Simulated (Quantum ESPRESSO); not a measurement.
# FeClO: orders under biaxial strain, part 2 of 2

Aim: follow moments and order energies of FeClO with biaxial strain.

Quantum ESPRESSO 7.5; PBE with U = 4.5 eV on Fe d (ortho-atomic projectors); plane waves with GBRV 1.5 PBE potentials, no spin-orbit coupling.

So far, absolute magnetization (μB): step 2 (biaxial 0.96, ferro ++) 10.0; step 3 (biaxial 0.96, antiferro +-) 9.15.

## (5) Biaxial 1.04, ferro ++

Contents of pw.in:

```
&CONTROL
  calculation = 'scf'
  prefix = 'pwscf'
  outdir = './tmp'
  pseudo_dir = './pseudo'
  disk_io = 'nowf'
  tprnfor = .true.
  tstress = .true.
/
&SYSTEM
  ibrav = 0
  nat = 6
  ntyp = 3
  ecutwfc = 40
  ecutrho = 280
  nbnd = 43
  occupations = 'smearing'
  smearing = 'fd'
  degauss = 0.00367493
  nspin = 2
  starting_magnetization(1) = 0.25
  starting_magnetization(2) = 0
  starting_magnetization(3) = 0
/
&ELECTRONS
  conv_thr = 1.2d-08
  electron_maxstep = 150
  mixing_beta = 0.3
/
ATOMIC_SPECIES
Fe     55.8450 fe_pbe_v1.5.uspp.F.UPF
Cl     35.4500 cl_pbe_v1.4.uspp.F.UPF
O      15.9990 o_pbe_v1.2.uspp.F.UPF
CELL_PARAMETERS angstrom
   3.4340800000    0.0000000000    0.0000000000
   0.0000000000    3.9312000000    0.0000000000
   0.0000000000    0.0000000000    7.9170000000
ATOMIC_POSITIONS crystal
Fe      0.5000000000    0.0000000000    0.1156800000
Fe      0.0000000000    0.5000000000    0.8843200000
Cl      0.0000000000    0.0000000000    0.3300300000
Cl      0.5000000000    0.5000000000    0.6699700000
O       0.0000000000    0.0000000000    0.9516800000
O       0.5000000000    0.5000000000    0.0483200000
K_POINTS automatic
6 6 6 0 0 0
HUBBARD {ortho-atomic}
U Fe-3d 4.5000
```

Started as:

```console
$ OMP_NUM_THREADS=1 mpirun -n 2 pw.x -nk 2 -in pw.in > pw.out
```

Log:

```text
     [... lines left out ...]
Program PWSCF v.7.5 starts
     [... lines left out ...]
     number of atoms/cell      =            6
     [... lines left out ...]
     number of electrons       =        58.00
     number of Kohn-Sham states=           43
     kinetic-energy cutoff     =      40.0000  Ry
     charge density cutoff     =     280.0000  Ry
     scf convergence threshold =      1.2E-08
     [... lines left out ...]
      8 Sym. Ops., with inversion, found ( 4 have fractional translation)
     [... lines left out ...]
     number of k points=    64  Fermi-Dirac smearing, width (Ry)=  0.0037
     [... lines left out ...]
     iteration # 14     ecut=    40.00 Ry     beta= 0.30
     [... lines left out ...]
     Magnetic moment per site  (integrated on atomic sphere of radius R)
     atom   1 (R=0.245)  charge= 13.0356  magn=  3.9812
     atom   2 (R=0.245)  charge= 13.0356  magn=  3.9812
     atom   3 (R=0.290)  charge=  5.2742  magn=  0.1888
     atom   4 (R=0.290)  charge=  5.2742  magn=  0.1888
     atom   5 (R=0.245)  charge=  5.5574  magn=  0.3982
     atom   6 (R=0.245)  charge=  5.5574  magn=  0.3982
     [... lines left out ...]
     Tr[ns(  1)] (up, down, total) =   4.98616  0.71735  5.70351
     [... lines left out ...]
     Tr[ns(  2)] (up, down, total) =   4.98616  0.71735  5.70351
     [... lines left out ...]
     the Fermi energy is     5.4061 ev
!    total energy              =    -631.78688271 Ry
     estimated scf accuracy    <          2.3E-09 Ry
     smearing contrib. (-TS)   =      -0.00000000 Ry
     [... lines left out ...]
     total magnetization       =    10.00 Bohr mag/cell
     absolute magnetization    =    10.01 Bohr mag/cell
     convergence has been achieved in  14 iterations
     [... lines left out ...]
     Total force =     0.022847     Total SCF correction =     0.000181
     [... lines left out ...]
          total   stress  (Ry/bohr**3)                   (kbar)     P=      -23.63
     [... lines left out ...]
```

The job ended after 2.7 min (2 MPI ranks of AMD EPYC 7R43, shared host; peak memory 0.68 GiB; 5.5 min of CPU time).

Read from the output:

* smearing term TS: 1.35e-8 eV
* pressure: -2.363 GPa
* magnetization: 10 μB
* absolute magnetization: 10.01 μB
* final state: ferromagnetic
* largest moment: 3.981 μB

## (6) A faulty input

As a test, an input with a fault in it is run.

Edit pw.in of step 5 so:

```diff
@@ -20,2 +20,3 @@
   nspin = 2
+  noncolin = .true.
   starting_magnetization(1) = 0.25
@@ -26,3 +27,3 @@
   conv_thr = 1.2d-08
-  electron_maxstep = 150
+  electron_maxstep = 75
   mixing_beta = 0.3
@@ -34,4 +35,4 @@
 CELL_PARAMETERS angstrom
-   3.4340800000    0.0000000000    0.0000000000
-   0.0000000000    3.9312000000    0.0000000000
+   3.3020000000    0.0000000000    0.0000000000
+   0.0000000000    3.7800000000    0.0000000000
    0.0000000000    0.0000000000    7.9170000000
```

Log:

```text
     [... lines left out ...]
Program PWSCF v.7.5 starts
     Error in routine iosys (1):
     noncolin .and. nspin==2 are conflicting flags
 %%%%%%%%%%%%%%%%%%%%%%%%%%%%%%%%%%%%%%%%%%%%%%%%%%%%%%%%%%%%%%%%%%%%%%%%%%%%%%
     stopping ...
```

It took 0.8 s on 2 MPI ranks; peak memory 0.05 GiB.

The program refused the input before any cycle.

The program's message: “iosys (1): noncolin .and. nspin==2 are conflicting flags”

The fault put into the input: nspin and noncolin together.

## (7) All points

The runs not shown differ from these in the moved quantity alone.

States, by row:

```
biaxial       ferro ++       antiferro +-  no spin polarisation
   0.96  ferromagnetic  antiferromagnetic          non-magnetic
   0.98  ferromagnetic  antiferromagnetic          non-magnetic
      1  ferromagnetic  antiferromagnetic          non-magnetic
   1.02  ferromagnetic  antiferromagnetic          non-magnetic
   1.04  ferromagnetic  antiferromagnetic          non-magnetic
```

The largest site moment by biaxial:

```
biaxial (factor)  ferro ++ (μB)  antiferro +- (μB)
          0.9600           3.85               3.81
          0.9800           3.89               3.86
          1.0000           3.92               3.90
          1.0200           3.95               3.93
          1.0400           3.98               3.96
```

Energy less that of the parallel start against biaxial; values in meV a seeded atom:

```
biaxial (factor)  antiferro +-  no spin polarisation
          0.9600         -72.1                  2004
          0.9800         -57.7                  2252
          1.0000         -46.1                  2476
          1.0200         -36.6                  2677
          1.0400         -28.7                  2854
```

Table of energy over the lowest by biaxial; values in meV an atom:

```
biaxial (factor)  ferro ++  antiferro +-  no spin polarisation
          0.9600       138           114                   806
          0.9800      68.7          49.5                   820
          1.0000      28.2          12.8                   854
          1.0200      12.2             0                   904
          1.0400      17.0          7.46                   968
```

## (8) Results

| Property | Result |
| --- | --- |
| moment, parallel start | 3.85 to 3.98 μB |
| states met from these starts | antiferromagnetic and ferromagnetic |

**Reading.** The moment of the parallel start goes from 3.85 μB at 0.96 to 3.98 μB at 1.04. The net moment of the cell goes from 10 to 10 μB. The radius of the spheres follows the nearest distance, so part of the change of the site moments is the spheres'. The largest moment of the start antiferro +- lies between 3.81 and 3.96 μB. The start antiferro +- lies under the parallel one at every finished point, by 28.7 to 72.1 meV a seeded atom.

[Logs and program files are shortened in this print: banners, set-up blocks, solver, clock and traceback lines can be left out without a mark of their own.]

[Logs are printed without paths, hosts, clocks, repeated set-up lines and the standing remarks that a program may print on its own settings, such as how far it seeks lower states.]

[Hosts, paths, dates, database ids (printed as entryN), source tags and the programs' standing remarks are cut or masked in the printed files.]

[Where a cell is said to come from a database of computed structures, the database is the Materials Project.]
